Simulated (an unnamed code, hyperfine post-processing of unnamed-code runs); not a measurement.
# From spin density to shift: 29Si in CaNiSi2O6 (Pyroxene-ideal)

A spin-polarised calculation (DFT, PBEsol+U, plane-wave PAW, default files (PAW set soft_2), collinear spin, scalar-relativistic; the unnamed code) with all Ni moments parallel (S = 1 each) puts a spin density ρ↑ − ρ↓ of 0.1468 e/Å³, counted along the moments, at one Si nucleus (3 Ni through links of 118 to 124° (2) and 146° (1)). Take g = 2, spin-only moments and Θ = 0 K (a pure Curie law); γ/2π of 29Si is -8.4655 MHz/T.

**Task.** Find the contact field, the hyperfine constant and the contact shift at 340 K and 250 K, supposing that the crystal is a paramagnet with these local moments at both.

1. A spin density ρ_s carries a moment density μB ρ_s, and the contact field is B_c = (2μ₀/3) μB ρ_s. For 1 e/Å³ that is 7.769 T, so B_c = 1.14 T.

2. With H = A S·I summed over the ions, A = γB_c/(2πS) = -8.4655 × 1.14 / 1 = -9.65 MHz.

3. In a field B0 the paramagnet reaches only a fraction of saturation, M/M_sat = g μB (S + 1) B0 / [3 k_B (T − Θ)]. At 340 K this is 2.6342e-03 per tesla, or 0.619 % at 2.35 T.

4. The shift is that fraction of B_c over B0, so B0 drops out: δ = 1.14 × 2.6342e-03 × 10⁶ = 3000 ppm at 340 K.

5. At 250 K it scales by (340 − Θ)/(250 − Θ) = 1.360, to 4080 ppm.

6. The sign says that the spin at the nucleus is parallel to the Ni moments, as where half-filled orbitals delocalise onto the site. Over this level and the 2 others of the session's ladder with the same moment and an open gap (any hybrids aside), the field runs from 1.05 to 1.14 T. Orbital and pseudocontact parts are not included.

Measured cost: 35 s on 4 threads of Intel Xeon at 2.80GHz (Skylake/Cascade Lake), shared host (unnamed code, SCF and fields at the nuclei, PBEsol+U, spin-polarised, CaSi2NiO6, 20 atoms, k-mesh 3×3×4, cutoff 420 eV).

[Hosts, paths, dates, database ids (printed as entryN), source tags and the programs' standing remarks are cut or masked in the printed files.]
